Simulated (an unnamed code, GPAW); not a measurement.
**Polarisability and absorbance of two-dimensional AuI (model structure)**

Wanted: the polarisability per area and the absorbance of a AuI (model structure) sheet. The structure is a model built here, which may or may not match a known phase. The cell is first relaxed with the unnamed code.

Calculated with GPAW 26.7.0; DFT, PBE, plane-wave PAW (GPAW data sets), scalar-relativistic, RPA, optical limit.

## 1. Starting point

The cell holds 4 atoms: 2 Au and 2 I. Cell: a = 4.449 Å, b = 4.449 Å, c = 30.795 Å, α = 90.0°, β = 90.0°, γ = 90.0°. All Ag replaced by Au in a single layer of AgI. Vacuum lies along c. The height across the vacuum is the one that the program set for its solve, not the one typed.

## 2. Relaxation

Spectra hang on bond lengths, so the cell is first brought to its minimum.

This step: DFT, PBE, plane-wave PAW, default files, scalar-relativistic, relaxation (unnamed code).

File input.yaml:

```yaml
crystal:
  lattice:
    - [4.44937324, 0.0, 0.0]
    - [0.0, 4.44937324, 0.0]
    - [0.0, 0.0, 19.6]
  atoms:
    - { symbol: Au, position: [0.5, 0.0, 0.5] }
    - { symbol: Au, position: [0.0, 0.5, 0.5] }
    - { symbol: I, position: [0.0, 0.0, 0.41078256] }
    - { symbol: I, position: [0.5, 0.5, 0.58921744] }
  periodic: [true, true, false]
kpoints:
  mp_grid: { grid: [5, 5, 1] }
scf:
  occupations: { method: fermi_dirac, width: 0.05 }
hamiltonian:
  xc: pbe
output:
  forces: true
  stress: true
relax:
  f_tol: 0.02
  max_steps: 50
  cell: {}
```

Started as:

```
> dft run input.yaml --threads 1 --pin off --max-ram 4096MiB --backend cpu --events-out ev --progress --plain --runs-dir out
```

Numbers of over 12 decimals in the logs are rounded to 6 here.

Output:

```text
Warning: crystal.periodic: the lattice vector that does not repeat stood 0.000° off the slab's normal, 19.600 Å along it as the deck builds it. The run solves the slab on a vector along the normal, 30.795 Å long, with every atom where it was (on the deck's vector they left 16.10 Å outside them, and the widest stretch free of ions among them is 1.75 Å). A fractional position that the run reports is one of the run's ce [...]
crystal.periodic: the lattice vector that does not repeat stood 0.000° off the slab's normal, 19.600 Å along it as the deck builds it. The run solves the slab on a vector along the normal, 30.795 Å long, with every atom where it was (on the deck's vector they left 16.10 Å outside them, and the widest stretch free of ions among them is 1.75 Å). A fractional position that the run reports is one of the run's cell, which [...]
Engine: dft, aarch64-unknown-linux-gnu
Pseudopotentials: kind: paw
Pseudopotential: Au, paw, valence charge 19, recommended cutoff 420 eV (normal), Au.paw
Pseudopotential: I, paw, valence charge 17, recommended cutoff 420 eV (normal), I.paw
Functional definition: PBE
  parameter kappa = 0.804
  parameter beta = 0.066725
  exchange = pbe_x(kappa = kappa, mu = beta*pi^2/3)
  correlation = pbe_c(beta = beta)
Crystal: 4 atoms, lattice volume = 609.639 Å³
Basis set: ecut = 420 eV, 12047 PW (Γ), exchange–correlation on 60×60×432 points (8 copies of the dense FFT grid, shifted against one another)
Bands: 44, of which v1, the nominal top of the filled ones, is band 36 counted from 1 (35 counted from 0)
Symmetry: 16 space group operations
Space group: P4/nmm (ITA 129), of the structure as read, at distance tolerance 8.5e-5 Å
k-points: 6 of 25
Non-local potential: Au, projectors of the file, l = 0: 3, l = 1: 2, l = 2: 2, l = 3: 1
Non-local potential: I, projectors of the file, l = 0: 2, l = 1: 2, l = 2: 2, l = 3: 2
PAW form: soft (Blöchl's): semilocal exchange-correlation on the pseudo side does not see the compensation charge
PAW one-centre angular grid: Au, 590 points (default); XC on 64 Gauss nodes
PAW one-centre angular grid: I, 590 points (default); XC on 64 Gauss nodes
Initial density: superposition of atomic densities (neutral atoms: chi_scale 0, normalization atom), corrected by the library's trained network
Initial wavefunctions: pseudopotential atomic-orbital guess
Functional: x = pbe(κ = 0.804, μ = 0.219515), c = pbe(β = 0.066725)
SCF iter   1: F=—  HF=-41323.873741 eV  |F-HF|=—  |Δ(HF+E_count)|=         —  Δρ=9.27e-4  dr2=1.17e-2  ethr=1.77e-3  ⟨swp⟩=18.5  Hψ=1865  notcnv=0  defer=3
preconditioner: auto → Resta (q_TF=auto, 1.911 Å⁻¹)  ε∞=2.0  [insulator: Δε(μ)=1.126 eV  Ē_g=8.919 eV  σ=0.050 eV  W_gap=1.00  n_scr=70 (ndim 8)  ℏωp=9.0 eV  f_vac=0.784  D(μ)=0.00/eV (n_scr^D=0)  ε∞_Penn≈2.0  vacuum switching on, ρ_ref=5.8e-3 e/Å³]
SCF iter   2: F=—  HF=-41323.874616 eV  |F-HF|=—  |Δ(HF+E_count)|=   8.75e-4  Δρ=4.96e-4  dr2=1.61e-3  ethr=1.62e-5  ⟨swp⟩=3.8  Hψ=727  notcnv=0  defer=17
SCF iter   3: F=—  HF=-41323.874774 eV  |F-HF|=—  |Δ(HF+E_count)|=   1.58e-4  Δρ=2.45e-4  dr2=1.87e-4  ethr=2.24e-6  ⟨swp⟩=3.7  Hψ=552  notcnv=0  defer=17
SCF iter   4: F=—  HF=-41323.875101 eV  |F-HF|=—  |Δ(HF+E_count)|=   3.28e-4  Δρ=6.56e-5  dr2=2.25e-5  ethr=2.60e-7  ⟨swp⟩=3.2  Hψ=529  notcnv=0  defer=17
SCF iter   5: F=—  HF=-41323.875104 eV  |F-HF|=—  |Δ(HF+E_count)|=   2.22e-6  Δρ=2.11e-5  dr2=2.28e-6  ethr=3.13e-8  ⟨swp⟩=2.5  Hψ=483  notcnv=0  defer=17
SCF iter   6: F=—  HF=-41323.875108 eV  |F-HF|=—  |Δ(HF+E_count)|=   4.91e-6  Δρ=6.20e-6  dr2=2.10e-7  ethr=3.16e-9  ⟨swp⟩=3.2  Hψ=520  notcnv=0  defer=17
SCF iter   7: F=-41323.875108 eV  HF=-41323.875108 eV  |F-HF|=2.40e-8  |Δ(HF+E_count)|=   3.51e-8  Δρ=9.44e-7  dr2=7.46e-9  ethr=1.39e-10  ⟨swp⟩=7.0  Hψ=1122  notcnv=0
SCF 1 converged in 7 iterations: F = -41323.875108 eV  dr2 = 7.46e-9
  greatest PAW one-centre occupation: 1.000 electrons in one spin orbital (limit 2), on the Au atom at site 1 (counted from 0), in its partial waves of l = 0
relax step   1: F+E_penalty+E_count = -41323.87510849 eV  Δ(F+E_penalty+E_count) = +0.000e0 eV  max|allowed force component| = 9.135e-1 eV/Å  Δτ_max = 0.0000 Å  P = +1.480 N/m  Ω = 609.639 Å³  fix = [c, alpha, beta]  reactions: c +0.000 N/m  (7 SCF iters, dr2 threshold 1.00e-7 eV, accepted)
Crystal: 4 atoms, lattice volume = 612.346 Å³
Basis set: ecut = 420 eV, 12087 PW (Γ), exchange–correlation on 60×60×432 points (8 copies of the dense FFT grid, shifted against one another)
Initial density: handed on by an earlier stage of this run
Initial wavefunctions: those handed on with the density
iter 1 solved again at ethr=4.01e-5 eV; its pass at ethr=3.10e-3 eV (dr2=2.89e-2 eV) is discarded
SCF iter   1: F=—  HF=-41323.988827 eV  |F-HF|=—  |Δ(HF+E_count)|=         —  Δρ=3.56e-3  dr2=2.49e-2  ethr=4.01e-5  ⟨swp⟩=3.7  Hψ=1650  notcnv=0
preconditioner: auto → Resta (q_TF=auto, 1.910 Å⁻¹)  ε∞=2.1  [insulator: Δε(μ)=1.106 eV  Ē_g=8.607 eV  σ=0.050 eV  W_gap=1.00  n_scr=70 (ndim 8)  ℏωp=9.0 eV  f_vac=0.771  D(μ)=0.00/eV (n_scr^D=0)  ε∞_Penn≈2.1  vacuum switching on, ρ_ref=5.4e-3 e/Å³]
SCF iter   2: F=—  HF=-41323.987412 eV  |F-HF|=—  |Δ(HF+E_count)|=   1.42e-3  Δρ=1.83e-3  dr2=6.52e-3  ethr=3.45e-5  ⟨swp⟩=1.0  Hψ=264  notcnv=0
SCF iter   3: F=—  HF=-41323.988024 eV  |F-HF|=—  |Δ(HF+E_count)|=   6.13e-4  Δρ=2.41e-4  dr2=5.51e-4  ethr=9.06e-6  ⟨swp⟩=2.0  Hψ=432  notcnv=0
SCF iter   4: F=—  HF=-41323.987938 eV  |F-HF|=—  |Δ(HF+E_count)|=   8.63e-5  Δρ=1.05e-4  dr2=7.86e-5  ethr=7.65e-7  ⟨swp⟩=3.7  Hψ=587  notcnv=0
SCF iter   5: F=—  HF=-41323.987908 eV  |F-HF|=—  |Δ(HF+E_count)|=   3.05e-5  Δρ=3.85e-5  dr2=1.30e-5  ethr=1.09e-7  ⟨swp⟩=3.0  Hψ=512  notcnv=0
SCF iter   6: F=—  HF=-41323.987905 eV  |F-HF|=—  |Δ(HF+E_count)|=   2.88e-6  Δρ=1.72e-5  dr2=2.73e-6  ethr=1.80e-8  ⟨swp⟩=2.7  Hψ=437  notcnv=0
SCF iter   7: F=-41323.987904 eV  HF=-41323.987904 eV  |F-HF|=7.31e-8  |Δ(HF+E_count)|=   7.83e-7  Δρ=2.66e-6  dr2=6.02e-8  ethr=5.56e-10  ⟨swp⟩=5.2  Hψ=1296  notcnv=0
SCF 2 converged in 7 iterations: F = -41323.987904 eV  dr2 = 6.02e-8
relax step   2: F+E_penalty+E_count = -41323.98790403 eV  Δ(F+E_penalty+E_count) = -1.128e-1 eV  max|allowed force component| = 2.548e-1 eV/Å  Δτ_max = 0.1970 Å  P = -1.485 N/m  Ω = 612.346 Å³  energy of the carried Pulay correction = -9.757e-5 eV  fix = [c, alpha, beta]  reactions: c +0.000 N/m  (7 SCF iters, dr2 threshold 4.00e-7 eV, accepted)
Crystal: 4 atoms, lattice volume = 598.766 Å³
Basis set: ecut = 420 eV, 11815 PW (Γ), exchange–correlation on 60×60×432 points (8 copies of the dense FFT grid, shifted against one another)
iter 1 solved again at ethr=2.57e-6 eV; its pass at ethr=3.10e-3 eV (dr2=1.85e-3 eV) is discarded
SCF iter   1: F=—  HF=-41324.024835 eV  |F-HF|=—  |Δ(HF+E_count)|=         —  Δρ=5.55e-4  dr2=2.13e-3  ethr=2.57e-6  ⟨swp⟩=3.5  Hψ=1689  notcnv=0
preconditioner: auto → Resta (q_TF=auto, 1.917 Å⁻¹)  ε∞=2.1  [insulator: Δε(μ)=1.061 eV  Ē_g=8.701 eV  σ=0.050 eV  W_gap=1.00  n_scr=70 (ndim 8)  ℏωp=9.1 eV  f_vac=0.771  D(μ)=0.00/eV (n_scr^D=0)  ε∞_Penn≈2.1  vacuum switching on, ρ_ref=5.5e-3 e/Å³]
SCF iter   2: F=—  HF=-41324.024431 eV  |F-HF|=—  |Δ(HF+E_count)|=   4.04e-4  Δρ=2.30e-4  dr2=3.81e-4  ethr=2.57e-6  ⟨swp⟩=2.3  Hψ=370  notcnv=0
SCF iter   3: F=—  HF=-41324.024361 eV  |F-HF|=—  |Δ(HF+E_count)|=   7.01e-5  Δρ=1.21e-4  dr2=4.08e-5  ethr=5.29e-7  ⟨swp⟩=2.8  Hψ=381  notcnv=0
SCF iter   4: F=—  HF=-41324.024364 eV  |F-HF|=—  |Δ(HF+E_count)|=   3.29e-6  Δρ=2.32e-5  dr2=3.41e-6  ethr=5.66e-8  ⟨swp⟩=2.2  Hψ=481  notcnv=0
SCF iter   5: F=-41324.024364 eV  HF=-41324.024364 eV  |F-HF|=1.29e-7  |Δ(HF+E_count)|=   2.88e-8  Δρ=6.23e-6  dr2=1.40e-7  ethr=5.56e-10  ⟨swp⟩=7.5  Hψ=1159  notcnv=0
SCF 3 converged in 5 iterations: F = -41324.024364 eV  dr2 = 1.40e-7
relax step   3: F+E_penalty+E_count = -41324.02436424 eV  Δ(F+E_penalty+E_count) = -3.646e-2 eV  max|allowed force component| = 3.730e-2 eV/Å  Δτ_max = 0.0114 Å  P = -0.864 N/m  Ω = 598.766 Å³  energy of the carried Pulay correction = +3.963e-4 eV  fix = [c, alpha, beta]  reactions: c +0.000 N/m  (5 SCF iters, dr2 threshold 4.00e-7 eV, accepted)
[...]
relax step   4: F+E_penalty+E_count = -41324.06048535 eV  Δ(F+E_penalty+E_count) = -3.612e-2 eV  max|allowed force component| = 1.793e-1 eV/Å  Δτ_max = 0.0445 Å  P = +0.084 N/m  Ω = 565.281 Å³  energy of the carried Pulay correction = +1.663e-3 eV  fix = [c, alpha, beta]  reactions: c +0.000 N/m  (6 SCF iters, dr2 threshold 4.00e-7 eV, accepted)
[...]
relax step   5: F+E_penalty+E_count = -41324.07240085 eV  Δ(F+E_penalty+E_count) = -1.192e-2 eV  max|allowed force component| = 6.534e-2 eV/Å  Δτ_max = 0.0560 Å  P = +0.094 N/m  Ω = 550.888 Å³  energy of the carried Pulay correction = +2.230e-3 eV  fix = [c, alpha, beta]  reactions: c +0.000 N/m  (6 SCF iters, dr2 threshold 4.00e-7 eV, accepted)
[...]
relax step   6: F+E_penalty+E_count = -41324.07342173 eV  Δ(F+E_penalty+E_count) = -1.021e-3 eV  max|allowed force component| = 5.737e-3 eV/Å  Δτ_max = 0.0182 Å  P = -0.027 N/m  Ω = 548.680 Å³  energy of the carried Pulay correction = +2.318e-3 eV  fix = [c, alpha, beta]  reactions: c +0.000 N/m  (5 SCF iters, dr2 threshold 2.67e-7 eV, accepted)
Initial wavefunctions: pseudopotential atomic-orbital guess (no wavefunctions were taken with the density)
iter 1 solved again at ethr=5.46e-6 eV; its pass at ethr=3.10e-3 eV (dr2=3.93e-3 eV) is discarded
SCF iter   1: F=—  HF=-41324.071269 eV  |F-HF|=—  |Δ(HF+E_count)|=         —  Δρ=7.64e-5  dr2=5.10e-6  ethr=5.46e-6  ⟨swp⟩=4.8  Hψ=2727  notcnv=0
eigensolver tolerance schedule: the retry pair's looser diagonalisation over-reported the residual by 769.63 of it (diagonalisation noise at an unbounded share of the residual, at the tolerance the schedule requests for it); recorded, not acted on — ethr = c·dr2/N_el stays at c = 1.0e-1
preconditioner: auto → Resta (q_TF=auto, 1.945 Å⁻¹)  ε∞=2.1  [insulator: Δε(μ)=1.006 eV  Ē_g=8.871 eV  σ=0.050 eV  W_gap=1.00  n_scr=70 (ndim 8)  ℏωp=9.5 eV  f_vac=0.760  D(μ)=0.00/eV (n_scr^D=0)  ε∞_Penn≈2.1  vacuum switching on, ρ_ref=5.7e-3 e/Å³]
SCF iter   2: F=—  HF=-41324.071308 eV  |F-HF|=—  |Δ(HF+E_count)|=   3.84e-5  Δρ=3.69e-5  dr2=1.20e-6  ethr=7.08e-9  ⟨swp⟩=4.5  Hψ=700  notcnv=0
SCF iter   3: F=—  HF=-41324.071309 eV  |F-HF|=—  |Δ(HF+E_count)|=   1.67e-6  Δρ=7.71e-6  dr2=1.38e-7  ethr=1.67e-9  ⟨swp⟩=3.0  Hψ=457  notcnv=0
SCF iter   4: F=—  HF=-41324.071309 eV  |F-HF|=—  |Δ(HF+E_count)|=   6.73e-8  Δρ=1.73e-6  dr2=2.08e-8  ethr=1.91e-10  ⟨swp⟩=3.0  Hψ=573  notcnv=0
SCF iter   5: F=—  HF=-41324.071309 eV  |F-HF|=—  |Δ(HF+E_count)|=   4.87e-9  Δρ=9.11e-7  dr2=3.04e-9  ethr=2.89e-11  ⟨swp⟩=3.3  Hψ=492  notcnv=0
SCF iter   6: F=—  HF=-41324.071309 eV  |F-HF|=—  |Δ(HF+E_count)|=   5.73e-9  Δρ=2.91e-7  dr2=3.65e-10  ethr=4.22e-12  ⟨swp⟩=4.0  Hψ=599  notcnv=0
SCF iter   7: F=—  HF=-41324.071309 eV  |F-HF|=—  |Δ(HF+E_count)|=   1.85e-9  Δρ=7.58e-8  dr2=2.44e-11  ethr=1.00e-12  ⟨swp⟩=3.2  Hψ=505  notcnv=0
SCF iter   8: F=-41324.071309 eV  HF=-41324.071309 eV  |F-HF|=1.67e-10  |Δ(HF+E_count)|=  4.00e-10  Δρ=2.07e-8  dr2=2.09e-12  ethr=1.00e-12  ⟨swp⟩=9.7  Hψ=1488  notcnv=0
SCF 7 converged in 8 iterations: F = -41324.071309 eV  dr2 = 2.09e-12
relax step   7: F+E_penalty+E_count = -41324.07130933 eV  Δ(F+E_penalty+E_count) = +2.112e-3 eV  max|allowed force component| = 5.340e-3 eV/Å  Δτ_max = 0.0000 Å  P = -0.031 N/m  Ω = 548.680 Å³  fix = [c, alpha, beta]  reactions: c +0.000 N/m  stress off target by 3.14e-2 N/m on what of the cell is left free  SCF on the basis re-selected at this cell (its energy is not comparable with the rows above)  (8 SCF iters)
basis re-selected at this cell: Δ(F+E_penalty+E_count) = +2.112e-3 eV, ΔP = -0.004 N/m vs the last step (what re-selecting the basis moved, of the pressure what is left beyond the Pulay correction that the steps carried, after the strain that the cell walked since its last selection, with what the two solves' SCF thresholds leave and, on support functions, any second-order correction that the steps lacked; it is no m [...]
SCF converged after 8 iterations
Free energy (F): -41324.071309 eV
Harris-Foulkes:  -41324.071309 eV  (|F-HF|=1.67e-10)
Internal energy: -41324.071300 eV  (E = F + TS)
E sigma→0 (E₀):  -41324.071305 eV
Entropy (-TS):   -0.000009 eV (-0.002 meV/atom)
Fermi energy:    -4.703912 eV
--- Per-component energies (eV) ---
  E_band       = -2498.358671
  E_kinetic    = 1587.119292
  E_local      = -166642.008707  (includes V_loc(G=0)·N_el)
  E_nonlocal   = -30.266566
  E_hartree    = 82473.849333
  E_xc         = -708.785313
  E_vxc        = -802.955974  (∫ρ·V_xc dr)
  E_paw        = -29047.441223  (= ΣΔE_a)
  E_vpaw       = -1557.948176  (= ΣTr[D̂ρ^β])
  E_aug_tail   = 0.002829  (compensation charges beyond the density's cutoff)
  E_ewald      = 71043.459054
  E_smearing   = -0.000009  (= −TS)
  E_closure    = 0.000000  (closes the sum)
  Σ components = -41324.071309   (vs F -41324.071309, Δ=0.00e0)
--- Forces (eV/Å), atoms counted from 1 ---
  atom   1  Au     0.00000000     0.00000000     0.00000000
  atom   2  Au     0.00000000     0.00000000    -0.00000000
  atom   3  I      0.00000000     0.00000000     0.00534039
  atom   4  I      0.00000000     0.00000000    -0.00534039
  max |Σ_I F_I| component: 8.41e-17 eV/Å
--- 2D stress c σ (N/m, compression-positive) ---
       -0.031389      -0.000000       0.000000
       -0.000000      -0.031389       0.000000
        0.000000       0.000000       0.000000
  P = ½ c Tr σ = -0.0314 N/m
--- Relaxed structure (6 steps of the walk, 6 accepted, 1 SCFs on fresh bases) ---
  F+E_penalty+E_count = -41324.07130933 eV   max|allowed force component| = 5.340e-3 eV/Å   (the final SCF, on the basis selected at the relaxed cell)
  cell:  # Å, volume = 548.6795 Å³
    - [4.221062, 0, 0.0]
    - [0, 4.221062, 0.0]
    - [0.0, 0.0, 30.794647296]
  atoms:
    - { symbol: Au, position: [0.5, 0, 0.318237] }
    - { symbol: Au, position: [0, 0.5, 0.318237] }
    - { symbol: I, position: [0, 0, 0.251570] }
    - { symbol: I, position: [0.5, 0.5, 0.384905] }
```

Elapsed: 48 s, on 1 thread of Arm Neoverse V2, shared host; peak memory 0.66 GiB.

With the open boundary the program solves in a cell lengthened to 30.8 Å along the normal; volumes below are of that cell.

The steps of the relaxation:

```
step  energy less that of the first step (eV)  largest force component (eV/Å)  volume (Å³)
   1                                   0.0000                          0.9135       609.64
   2                                  -0.1128                          0.2548       612.35
   3                                  -0.1493                          0.0373       598.77
   4                                  -0.1854                          0.1793       565.28
   5                                  -0.1973                          0.0653       550.89
   6                                  -0.1983                          0.0057       548.68
  7*                                  -0.1962                          0.0053       548.68
```

Relaxation steps marked * repeat the geometry before them on a plane-wave basis chosen anew for their cell, so energy and pressure can jump there.

The run keeps the 16 symmetry operations that it works with, so distortions that break them were not tested.

```
cell as run  before  after  change
      a (Å)   4.449  4.221  -5.1 %
      b (Å)   4.449  4.221  -5.1 %
```

The atoms that moved most (Å, along periodic axes as changes of fractional coordinates times the final cell, across vacuum about the mean position):

```
atom     dx     dy      dz  length
  I3  0.000  0.000  -0.304   0.304
  I4  0.000  0.000   0.304   0.304
```

The relaxed structure:

```
Au I
1.0
     4.22106    0.00000    0.00000
     0.00000    4.22106    0.00000
     0.00000    0.00000   30.79465
Au I
2 2
Direct
  0.50000 0.00000 0.31824
  0.00000 0.50000 0.31824
  0.00000 0.00000 0.25157
  0.50000 0.50000 0.38490
```

The relaxation ends with a largest force component of 0.0053 eV/Å.

(Continued in part 2 of 3.)

[Machine, clock and banner lines and Python warnings are left out of the logs.]

[Logs are printed without paths, hosts, clocks, repeated set-up lines and the standing remarks that a program may print on its own settings, such as how far it seeks lower states.]

[Hosts, paths, dates, database ids (printed as entryN), source tags and the programs' standing remarks are cut or masked in the printed files.]
